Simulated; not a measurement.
# Charge state −1 of Bi_Cl in SrCl2 (Fm-3m)

How does the lattice of SrCl2 (Fm-3m) respond to Bi_Cl at charge −1, and which states lie at the filling edge? The model is a cell of 48 host atoms with 1 Cl taken out and 1 Bi put in.

Method: plane-wave PAW DFT, PBE; relaxation and single points of a defect supercell at fixed charge in a uniform background.

## Step 1: The structure

The cell holds 48 atoms: 16 Sr, 31 Cl and 1 Bi. Cell: a = 12.192 Å, b = 12.192 Å, c = 12.192 Å, α = 109.5°, β = 109.5°, γ = 109.5°. It derives from SrCl2 (space group Fm-3m). Nearest the centre at fractional (0.500, 0.500, 0.250): Bi27 at 0.00 Å, Sr10 at 3.05 Å, Sr7 at 3.05 Å, Sr16 at 3.05 Å, Sr11 at 3.05 Å, Cl42 at 3.52 Å, Cl38 at 3.52 Å, Cl39 at 3.52 Å. The cell carries charge −1.

Screening for the image-charge correction: ε∞ = 2.88, ε0 = 8.52, computed on the host (DFPT, PBE).

The cell's shortest repeat is 12.2 Å.

Spin is on, and the cell's moment is fixed at 1 μB.

## Step 2: Relaxing the atoms, PBE

Each atom starts 0.05 Å or so off its site in a random direction: a symmetric start keeps its symmetry, and would miss off-centre moves and Jahn–Teller distortions. Forces are taken at the zone centre alone. The cell holds 1 electron more than the neutral one, with a uniform background that keeps it neutral on the whole. The electron count is odd, so at least one spin is unpaired; this run locks the moment at 1 μB.

The input, qm1_M1.relax/input.yaml:

```yaml
crystal:
  lattice:
    - [-7.03877267, 7.03877267, 7.03877267]
    - [7.03877267, -7.03877267, 7.03877267]
    - [7.03877267, 7.03877267, -7.03877267]
  atoms:
    - { symbol: Sr, position: [0.0, 0.0, 0.0] }
    - { symbol: Sr, position: [0.0, 0.25, 0.75] }
    - { symbol: Sr, position: [0.0, 0.5, 0.5] }
    - { symbol: Sr, position: [0.0, 0.75, 0.25] }
    - { symbol: Sr, position: [0.25, 0.0, 0.75] }
    - { symbol: Sr, position: [0.25, 0.25, 0.5] }
    - { symbol: Sr, position: [0.25, 0.5, 0.25] }
    - { symbol: Sr, position: [0.25, 0.75, 0.0] }
    - { symbol: Sr, position: [0.5, 0.0, 0.5] }
    - { symbol: Sr, position: [0.5, 0.25, 0.25] }
    - { symbol: Sr, position: [0.5, 0.5, 0.0] }
    - { symbol: Sr, position: [0.5, 0.75, 0.75] }
    - { symbol: Sr, position: [0.75, 0.0, 0.25] }
    - { symbol: Sr, position: [0.75, 0.25, 0.0] }
    - { symbol: Sr, position: [0.75, 0.5, 0.75] }
    - { symbol: Sr, position: [0.75, 0.75, 0.5] }
    - { symbol: Cl, position: [0.0, 0.0, 0.25] }
    - { symbol: Cl, position: [0.0, 0.25, 0.0] }
    - { symbol: Cl, position: [0.0, 0.5, 0.75] }
    - { symbol: Cl, position: [0.0, 0.75, 0.5] }
    - { symbol: Cl, position: [0.25, 0.0, 0.0] }
    - { symbol: Cl, position: [0.25, 0.25, 0.75] }
    - { symbol: Cl, position: [0.25, 0.5, 0.5] }
    - { symbol: Cl, position: [0.25, 0.75, 0.25] }
    - { symbol: Cl, position: [0.5, 0.0, 0.75] }
    - { symbol: Cl, position: [0.5, 0.25, 0.5] }
    - { symbol: Cl, position: [0.5, 0.5, 0.25] }
    - { symbol: Cl, position: [0.5, 0.75, 0.0] }
    - { symbol: Cl, position: [0.75, 0.0, 0.5] }
    - { symbol: Cl, position: [0.75, 0.25, 0.25] }
    - { symbol: Cl, position: [0.75, 0.5, 0.0] }
    - { symbol: Cl, position: [0.75, 0.75, 0.75] }
    - { symbol: Cl, position: [0.0, 0.0, 0.75] }
    - { symbol: Cl, position: [0.0, 0.25, 0.5] }
    - { symbol: Cl, position: [0.0, 0.5, 0.25] }
    - { symbol: Cl, position: [0.0, 0.75, 0.0] }
    - { symbol: Cl, position: [0.25, 0.0, 0.5] }
    - { symbol: Cl, position: [0.25, 0.25, 0.25] }
    - { symbol: Cl, position: [0.25, 0.5, 0.0] }
    - { symbol: Cl, position: [0.25, 0.75, 0.75] }
    - { symbol: Cl, position: [0.5, 0.0, 0.25] }
    - { symbol: Cl, position: [0.5, 0.25, 0.0] }
    - { symbol: Cl, position: [0.5, 0.5, 0.75] }
    - { symbol: Cl, position: [0.5, 0.75, 0.5] }
    - { symbol: Cl, position: [0.75, 0.0, 0.0] }
    - { symbol: Cl, position: [0.75, 0.25, 0.75] }
    - { symbol: Cl, position: [0.75, 0.5, 0.5] }
    - { symbol: Cl, position: [0.75, 0.75, 0.25] }
  supercell: [1, 1, 1]
  defects: [{ substitution: { at: 26, symbol: Bi } }]
total_charge: -1
basis:
  ecutwfc: 420
  xc_grid: 2
hamiltonian:
  xc: pbe
kpoints:
  mp_grid: { grid: [1, 1, 1] }
magnetization:
  spin_polarized: true
  initial_magnetization: 1
  spin_locking: { lock_magnetization: hard }
scf:
  occupations: { method: fixed }
  max_iter: 100
output:
  forces: true
  charged_corrections: { epsilon: 2.88, static_epsilon: 8.52 }
relax:
  f_tol: 0.02
  max_steps: 80
  random_displacement: { amplitude: 0.05, seed: 3161 }
checkpoint:
  write: "../qm1_M1.relax.run"
  compress: false
  write_wavefunctions: true
  write_every: 100000
```

Launch:

```console
dft run input.yaml --threads 4 --pin off --max-ram 6594MiB --backend cpu --events-out ev --progress --plain --runs-dir out
```

Numbers of over 12 decimals in the logs are rounded to 6 here.

Log:

```text
[... repeated set-up lines and file paths are left out, and long positions are rounded to six places ...]
Engine: dft, aarch64-unknown-linux-gnu
Pseudopotentials: kind: paw
Pseudopotential: Sr, paw, valence charge 10, recommended cutoff 420 eV (normal), Sr.paw
Pseudopotential: Cl, paw, valence charge 7, recommended cutoff 420 eV (normal), Cl.paw
Pseudopotential: Bi, paw, valence charge 15, recommended cutoff 420 eV (normal), Bi.paw
Functional definition: PBE
  parameter kappa = 0.804
  parameter beta = 0.066725
  exchange = pbe_x(kappa = kappa, mu = beta*pi^2/3)
  correlation = pbe_c(beta = beta)
Crystal: 48 atoms, lattice volume = 1394.925 Å³
Basis set: ecut = 420 eV, 27211 PW (Γ), exchange–correlation on 180×180×180 points (8 copies of the dense FFT grid, shifted against one another)
Bands: 245, of which v1, the nominal top of the filled ones, is band 197 counted from 1 (196 counted from 0)
Symmetry: 1 space group operations
k-points: 1
Non-local potential: Sr, projectors of the file, l = 0: 3, l = 1: 2, l = 2: 2
Non-local potential: Cl, projectors of the file, l = 0: 2, l = 1: 2, l = 2: 2
Non-local potential: Bi, projectors of the file, l = 0: 2, l = 1: 2, l = 2: 2, l = 3: 2
PAW form: soft (Blöchl's): semilocal exchange-correlation on the pseudo side does not see the compensation charge
PAW one-centre angular grid: Sr, 110 points (default); XC on 64 Gauss nodes
PAW one-centre angular grid: Cl, 110 points (default); XC on 64 Gauss nodes
PAW one-centre angular grid: Bi, 590 points (default); XC on 64 Gauss nodes
Initial density: superposition of atomic densities (chi_scale 0.1, normalization cell, long waves kept (reshape's long-wave potential 0.32 eV rms))
Starting moments: Σ|m| = 1 μB on 48 of 48 sites
Initial wavefunctions: pseudopotential atomic-orbital guess
Functional: x = pbe(κ = 0.804, μ = 0.219515), c = pbe(β = 0.066725)
SCF iter   1: F=—  HF=-102700.578796 eV  |F-HF|=—  |Δ(HF+E_count)|=         —  Δρ=2.26e-2 (↑2.16e-2 ↓2.26e-2)  dr2=7.91e1  dr2_m=2.09e-2  M=1.000 μB ∫|m|=1.028 μB  β_m=0.30  ethr=3.10e-3  ⟨swp⟩=10.0  Hψ=1860  notcnv=0  defer=92
preconditioner: auto → Resta (q_TF=auto, 2.209 Å⁻¹)  ε∞=3.6  [insulator: Δε(μ)=0.013 eV  Ē_g=9.792 eV  n_scr=248 (ndim 8)  ℏωp=15.9 eV  f_vac=0.016  ε∞_Penn≈3.6]
spin=Collinear: Resta preconditioning applied to the charge; magnetization (m = ρ↑ − ρ↓) channel mixes plain (no charge-response kernel on spin).
SCF iter   2: F=—  HF=-102684.865770 eV  |F-HF|=—  |Δ(HF+E_count)|=    1.57e1  Δρ=1.34e-2 (↑1.34e-2 ↓1.32e-2)  dr2=2.67e1  dr2_m=5.72e-2  M=1.000 μB ∫|m|=1.061 μB  β_m=0.50  ethr=3.10e-3  ⟨swp⟩=7.0  Hψ=911  notcnv=0  defer=88
SCF iter   3: F=—  HF=-102676.204386 eV  |F-HF|=—  |Δ(HF+E_count)|=    8.66e0  Δρ=6.43e-3 (↑4.16e-3 ↓6.43e-3)  dr2=3.47e0  dr2_m=7.30e-2  M=1.000 μB ∫|m|=1.085 μB  β_m=0.56  ethr=3.10e-3  ⟨swp⟩=5.5  Hψ=908  notcnv=0  defer=91
SCF iter   4: F=—  HF=-102675.548423 eV  |F-HF|=—  |Δ(HF+E_count)|=   6.56e-1  Δρ=3.43e-3 (↑2.35e-3 ↓3.43e-3)  dr2=7.82e-1  dr2_m=2.13e-2  M=1.000 μB ∫|m|=1.101 μB  β_m=0.75  ethr=8.84e-4  ⟨swp⟩=3.5  Hψ=867  notcnv=0  defer=92
SCF iter   5: F=—  HF=-102675.556845 eV  |F-HF|=—  |Δ(HF+E_count)|=   8.42e-3  Δρ=8.13e-4 (↑8.13e-4 ↓7.99e-4)  dr2=5.97e-2  dr2_m=4.86e-4  M=1.000 μB ∫|m|=1.094 μB  β_m=0.79  ethr=1.99e-4  ⟨swp⟩=4.5  Hψ=907  notcnv=0  defer=93
SCF iter   6: F=—  HF=-102675.594776 eV  |F-HF|=—  |Δ(HF+E_count)|=   3.79e-2  Δρ=4.60e-4 (↑2.83e-4 ↓4.60e-4)  dr2=1.17e-2  dr2_m=4.21e-4  M=1.000 μB ∫|m|=1.098 μB  β_m=0.89  ethr=1.52e-5  ⟨swp⟩=4.0  Hψ=834  notcnv=0  defer=93
SCF iter   7: F=—  HF=-102675.609247 eV  |F-HF|=—  |Δ(HF+E_count)|=   1.45e-2  Δρ=2.47e-4 (↑1.04e-4 ↓2.47e-4)  dr2=2.48e-3  dr2_m=1.89e-4  M=1.000 μB ∫|m|=1.096 μB  β_m=0.95  ethr=2.97e-6  ⟨swp⟩=3.5  Hψ=775  notcnv=0  defer=93
SCF iter   8: F=—  HF=-102675.614063 eV  |F-HF|=—  |Δ(HF+E_count)|=   4.82e-3  Δρ=2.32e-4 (↑3.43e-5 ↓2.32e-4)  dr2=1.59e-3  dr2_m=1.83e-4  M=1.000 μB ∫|m|=1.095 μB  β_m=0.97  ethr=6.30e-7  ⟨swp⟩=3.5  Hψ=913  notcnv=0  defer=93
SCF iter   9: F=—  HF=-102675.614485 eV  |F-HF|=—  |Δ(HF+E_count)|=   4.22e-4  Δρ=1.26e-4 (↑2.90e-5 ↓1.26e-4)  dr2=4.77e-4  dr2_m=5.59e-5  M=1.000 μB ∫|m|=1.094 μB  β_m=0.99  ethr=4.05e-7  ⟨swp⟩=3.0  Hψ=921  notcnv=0  defer=93
SCF iter  10: F=—  HF=-102675.614768 eV  |F-HF|=—  |Δ(HF+E_count)|=   2.82e-4  Δρ=7.26e-5 (↑1.97e-5 ↓7.26e-5)  dr2=1.77e-4  dr2_m=1.70e-5  M=1.000 μB ∫|m|=1.096 μB  β_m=0.99  ethr=1.21e-7  ⟨swp⟩=4.0  Hψ=1055  notcnv=0  defer=93
SCF iter  11: F=—  HF=-102675.614887 eV  |F-HF|=—  |Δ(HF+E_count)|=   1.19e-4  Δρ=4.19e-5 (↑1.28e-5 ↓4.19e-5)  dr2=6.20e-5  dr2_m=5.89e-6  M=1.000 μB ∫|m|=1.097 μB  β_m=1.00  ethr=4.50e-8  ⟨swp⟩=4.0  Hψ=1143  notcnv=0  defer=93
SCF iter  12: F=—  HF=-102675.614901 eV  |F-HF|=—  |Δ(HF+E_count)|=   1.41e-5  Δρ=2.34e-5 (↑6.14e-6 ↓2.34e-5)  dr2=1.77e-5  dr2_m=1.79e-6  M=1.000 μB ∫|m|=1.096 μB  β_m=1.00  ethr=1.58e-8  ⟨swp⟩=3.5  Hψ=862  notcnv=0  defer=93
SCF iter  13: F=—  HF=-102675.614909 eV  |F-HF|=—  |Δ(HF+E_count)|=   8.24e-6  Δρ=9.72e-6 (↑3.78e-6 ↓9.72e-6)  dr2=3.21e-6  dr2_m=3.33e-7  M=1.000 μB ∫|m|=1.096 μB  β_m=1.00  ethr=2.54e-9  ⟨swp⟩=7.5  Hψ=1942  notcnv=0
SCF iter  14: F=—  HF=-102675.614911 eV  |F-HF|=—  |Δ(HF+E_count)|=   1.91e-6  Δρ=8.00e-6 (↑1.51e-6 ↓8.00e-6)  dr2=1.99e-6  dr2_m=2.12e-7  M=1.000 μB ∫|m|=1.096 μB  β_m=1.00  ethr=8.17e-10  ⟨swp⟩=5.0  Hψ=1459  notcnv=0
SCF iter  15: F=—  HF=-102675.614912 eV  |F-HF|=—  |Δ(HF+E_count)|=   5.02e-7  Δρ=3.53e-6 (↑8.96e-7 ↓3.53e-6)  dr2=3.82e-7  dr2_m=4.35e-8  M=1.000 μB ∫|m|=1.096 μB  β_m=1.00  ethr=5.06e-10  ⟨swp⟩=5.0  Hψ=1446  notcnv=0
SCF iter  16: F=-102675.614912 eV  HF=-102675.614912 eV  |F-HF|=1.79e-9  |Δ(HF+E_count)|=   1.38e-7  Δρ=9.66e-7 (↑4.65e-7 ↓9.66e-7)  dr2=3.87e-8  dr2_m=2.54e-9  M=1.000 μB ∫|m|=1.096 μB  ethr=9.73e-11  ⟨swp⟩=4.5  Hψ=1345  notcnv=0
SCF 1 converged in 16 iterations: F = -102675.614912 eV  dr2 = 3.87e-8
  greatest PAW one-centre occupation: 0.987 electrons in one spin orbital (limit 2), on the Sr atom at site 15 (counted from 0), in its partial waves of l = 0
relax step   1: F+E_penalty+E_count = -102675.61491193 eV  Δ(F+E_penalty+E_count) = +0.000e0 eV  max|allowed force component| = 8.034e-1 eV/Å  Δτ_max = 0.0000 Å  (16 SCF iters, dr2 threshold 1.00e-5 eV, accepted)
[... the SCF cycles and remarks between the steps are left out from here to the last step ...]
relax step   2: F+E_penalty+E_count = -102676.25714883 eV  Δ(F+E_penalty+E_count) = -6.422e-1 eV  max|allowed force component| = 3.478e-1 eV/Å  Δτ_max = 0.1961 Å  (8 SCF iters, dr2 threshold 4.03e-5 eV, accepted)
relax step   3: F+E_penalty+E_count = -102676.33227540 eV  Δ(F+E_penalty+E_count) = -7.513e-2 eV  max|allowed force component| = 9.647e-2 eV/Å  Δτ_max = 0.0553 Å  (8 SCF iters, dr2 threshold 7.56e-6 eV, accepted)
relax step   4: F+E_penalty+E_count = -102676.35906392 eV  Δ(F+E_penalty+E_count) = -2.679e-2 eV  max|allowed force component| = 5.708e-2 eV/Å  Δτ_max = 0.0534 Å  (8 SCF iters, dr2 threshold 7.16e-7 eV, accepted)
relax step   5: F+E_penalty+E_count = -102676.36489021 eV  Δ(F+E_penalty+E_count) = -5.826e-3 eV  max|allowed force component| = 7.946e-2 eV/Å  Δτ_max = 0.0479 Å  (8 SCF iters, accepted)
relax step   6: F+E_penalty+E_count = -102676.36693974 eV  Δ(F+E_penalty+E_count) = -2.050e-3 eV  max|allowed force component| = 4.417e-2 eV/Å  Δτ_max = 0.0414 Å  (6 SCF iters, dr2 threshold 2.21e-6 eV, accepted)
relax step   7: F+E_penalty+E_count = -102676.36990936 eV  Δ(F+E_penalty+E_count) = -2.970e-3 eV  max|allowed force component| = 7.437e-3 eV/Å  Δτ_max = 0.0205 Å  (6 SCF iters, dr2 threshold 6.03e-7 eV, accepted)
iter 1 solved again at ethr=8.44e-12 eV; its pass at ethr=3.10e-3 eV (dr2=3.32e-8 eV) is discarded
SCF iter   1: F=—  HF=-102676.369909 eV  |F-HF|=—  |Δ(HF+E_count)|=         —  Δρ=7.18e-7 (↑6.12e-7 ↓7.18e-7)  dr2=3.31e-8  dr2_m=6.46e-10  M=1.000 μB ∫|m|=1.096 μB  β_m=0.30  ethr=8.44e-12  ⟨swp⟩=1.0  Hψ=1260  notcnv=0  defer=88
iter 2 did not close the SCF: its close was put off for a magnetic moment that had not settled (scf_convergence_deferred on its scf_iter line)
SCF iter   2: F=-102676.369909 eV  HF=-102676.369909 eV  |F-HF|=2.27e-8  |Δ(HF+E_count)|=   1.16e-8  Δρ=5.60e-7 (↑4.41e-7 ↓5.60e-7)  dr2=2.00e-8  dr2_m=5.40e-10  M=1.000 μB ∫|m|=1.096 μB  β_m=0.65  ethr=8.41e-12  ⟨swp⟩=2.5  Hψ=956  notcnv=0
SCF iter   3: F=-102676.369909 eV  HF=-102676.369909 eV  |F-HF|=1.92e-9  |Δ(HF+E_count)|=   2.70e-8  Δρ=2.12e-7 (↑9.78e-8 ↓2.12e-7)  dr2=1.97e-9  dr2_m=1.55e-10  M=1.000 μB ∫|m|=1.096 μB  ethr=5.08e-12  ⟨swp⟩=1.5  Hψ=1263  notcnv=0
SCF 8 converged in 3 iterations: F = -102676.369909 eV  dr2 = 1.97e-9
relax step   8: F+E_penalty+E_count = -102676.36990937 eV  Δ(F+E_penalty+E_count) = -1.065e-8 eV  max|allowed force component| = 7.435e-3 eV/Å  Δτ_max = 0.0000 Å  (3 SCF iters, accepted)
NSCF: frozen V_eff on 1 k-points
the band table was solved once a step of the walk had ended and its energy, with any forces and stress, was formed, with the checks that follow a solve (2591 applications of the Hamiltonian). They found nothing against the state; [...]
SCF converged after 3 iterations
Magnetization: 1.0000 μB (197.0000 up, 196.0000 down)
Absolute magnetization: 1.1028 μB (∫|ρ↑−ρ↓|, with the PAW one-centre terms)
Spin contamination: 0.0043 ħ² per cell (⟨S²⟩ above its minimum at these occupations)
Per-site moments (μB) at R_I (Å): [(-2.1754820739085847e-5, 1.200258), (-1.44175729390623e-5, 1.200737), (-1.962358909965958e-5, 1.202344), [... 45 left out ...]
Free energy (F): -102676.369909 eV
Harris-Foulkes:  -102676.369909 eV  (|F-HF|=1.92e-9)
Internal energy: -102676.369909 eV  (E = F + TS)
E sigma→0 (E₀):  -102676.369909 eV
Fermi energy:    6.347175 (↑ 6.135282, ↓ 6.347175) eV
--- Per-component energies (eV) ---
  E_band       = -2500.244630
  E_kinetic    = 9251.554442
  E_local      = -20669.308072  (includes V_loc(G=0)·N_el)
  E_nonlocal   = 4670.920740
  E_hartree    = 5823.456418
  E_xc         = -6275.430998
  E_vxc        = -6558.572670  (∫ρ·V_xc dr)
  E_paw        = -74218.107915  (= ΣΔE_a)
  E_vpaw       = -841.754250  (= ΣTr[D̂ρ^β])
  E_aug_tail   = 0.002330  (compensation charges beyond the density's cutoff)
  E_ewald      = -21259.456854
  E_smearing   = -0.000000  (= −TS)
  E_closure    = 0.000000  (closes the sum)
  E_deformation_potential = -11.433058  (in the stress; not in F)
  Σ components = -102676.369909   (vs F -102676.369909, Δ=0.00e0)
--- Forces (eV/Å), atoms counted from 1 ---
  atom   1  Sr    -0.00546836    -0.00404304    -0.00333577
  atom   2  Sr    -0.00230216     0.00031726    -0.00084441
  [... 4 atoms left out ...]
  atom   7  Sr    -0.00614417     0.00015329     0.00060388
  [... 2 atoms left out ...]
  atom  10  Sr    -0.00001860    -0.00352909    -0.00646750
  atom  11  Sr     0.00475063     0.00004394    -0.00181420
  [... 4 atoms left out ...]
  atom  16  Sr    -0.00179247    -0.00230162     0.00743514
  [... 10 atoms left out ...]
  atom  27  Bi    -0.00072921     0.00291337     0.00001610
  [... 10 atoms left out ...]
  atom  38  Cl     0.00073660     0.00190690     0.00130342
  atom  39  Cl    -0.00026974     0.00272358     0.00085609
  [... 2 atoms left out ...]
  atom  42  Cl     0.00051625    -0.00050651     0.00244131
  [... 1 atom left out ...]
  atom  44  Cl     0.00323377    -0.00040078    -0.00173978
  [... 2 atoms left out ...]
  atom  47  Cl     0.00082413     0.00250707     0.00147266
  [... 1 atom left out ...]
  max |Σ_I F_I| component: 2.84e-5 eV/Å
--- Charged-cell corrections in eV (Makov–Payne, q = -1.000 e, ε = 8.520) ---
  F (periodic)     = -102676.369909  (uncorrected; the corrections below are reported, never added to it)
  E_corr1          = +0.218457  (monopole, q²α_M/2εL)
  F Makov-Payne    = -102676.151453  (F + E_corr1; no measured alignment; for a localised charge, not one spread in a band: unchecked)
  no potential alignment in this run, which stands beside a crystal: run the host's input off dft write-host-input, and read the two finished runs by dft place-levels (neither reads a slab, a wire or a sheet, whose cell leaves a vacuum)
--- Band table (eV) ---
  k-point 0 ↑: bands = ["-29.9718", "-29.9705", "-29.9695", "-29.9689", [... 237 left out ...] "10.3884", "10.5648", "10.5719", "10.5725"]
  k-point 0 ↓: bands = ["-29.9712", "-29.9699", "-29.9688", "-29.9682", [... 237 left out ...] "10.4013", "10.5829", "10.5832", "10.5840"]
--- Relaxed structure (8 steps of the walk, 8 accepted, 0 SCFs on fresh bases) ---
  F+E_penalty+E_count = -102676.36990937 eV   max|allowed force component| = 7.435e-3 eV/Å
  atoms:
    - { symbol: Sr, position: [0.001171, 0.000544, 0.002250] }
    - { symbol: Sr, position: [0.000812, 0.252122, 0.750044] }
    [... 4 atoms left out ...]
    - { symbol: Sr, position: [0.233536, 0.491642, 0.241440] }
    [... 2 atoms left out ...]
    - { symbol: Sr, position: [0.500607, 0.242225, 0.258233] }
    - { symbol: Sr, position: [0.500058, 0.508149, -0.008712] }
    [... 4 atoms left out ...]
    - { symbol: Sr, position: [0.766009, 0.757426, 0.507876] }
    [... 10 atoms left out ...]
    - { symbol: Bi, position: [0.499677, 0.499778, 0.249157] }
    [... 10 atoms left out ...]
    - { symbol: Cl, position: [0.234499, 0.234740, 0.249681] }
    - { symbol: Cl, position: [0.234282, 0.499825, -0.015932] }
    [... 2 atoms left out ...]
    - { symbol: Cl, position: [0.499939, 0.246295, -0.003707] }
    [... 1 atom left out ...]
    - { symbol: Cl, position: [0.500106, 0.753055, 0.502841] }
    [... 2 atoms left out ...]
    - { symbol: Cl, position: [0.764986, 0.499459, 0.514726] }
    [... 1 atom left out ...]
```

Run time: 2.1 min. Hardware: 4 threads of Arm Neoverse V2, shared host; peak memory 2.4 GiB.

The steps of the relaxation:

```csv
step,energy less that of the first step (eV),largest force component (eV/Å)
1,0.0000,0.8034
2,-0.6422,0.3478
3,-0.7174,0.0965
4,-0.7442,0.0571
5,-0.7500,0.0795
6,-0.7520,0.0442
7,-0.7550,0.0074
8,-0.7550,0.0074
```

The atoms that moved most (Å, from the sites as typed, ahead of the random displacement, the mean shift of all atoms taken out):

```csv
atom,dx,dy,dz,length
Cl39,0.001,-0.220,-0.001,0.220
Cl48,-0.005,-0.006,0.217,0.217
Cl38,0.003,-0.003,-0.216,0.216
Cl47,-0.002,0.214,-0.003,0.214
Sr11,0.000,-0.117,0.118,0.166
Sr7,0.001,-0.116,-0.116,0.164
Sr10,0.003,0.118,-0.110,0.161
Sr16,-0.001,0.117,0.108,0.159
```

The largest force component ends at 0.0074 eV/Å, within the tolerance of 0.02 eV/Å. The energy fell by 0.75 eV, counted from the randomly displaced start.

Neighbours of Bi27 at the end:

```csv
atom,distance (Å)
Sr11,3.181
Sr7,3.182
Sr16,3.182
Sr10,3.182
Cl44,3.565
Cl42,3.566
Cl39,3.734
Cl48,3.735
Cl38,3.736
Cl47,3.739
```

[end of part 1 of 2]

[Logs are printed without paths, hosts, clocks, repeated set-up lines and the standing remarks that a program may print on its own settings, such as how far it seeks lower states.]

[Hosts, paths, dates, database ids (printed as entryN), source tags and the programs' standing remarks are cut or masked in the printed files.]

[A defect's name tells the site on which it was built; relaxed atoms can leave that site.]

[For some hosts the program warned that the k-mesh of the response run may be too coarse for force constants and the static dielectric constant; such warnings are not shown here.]
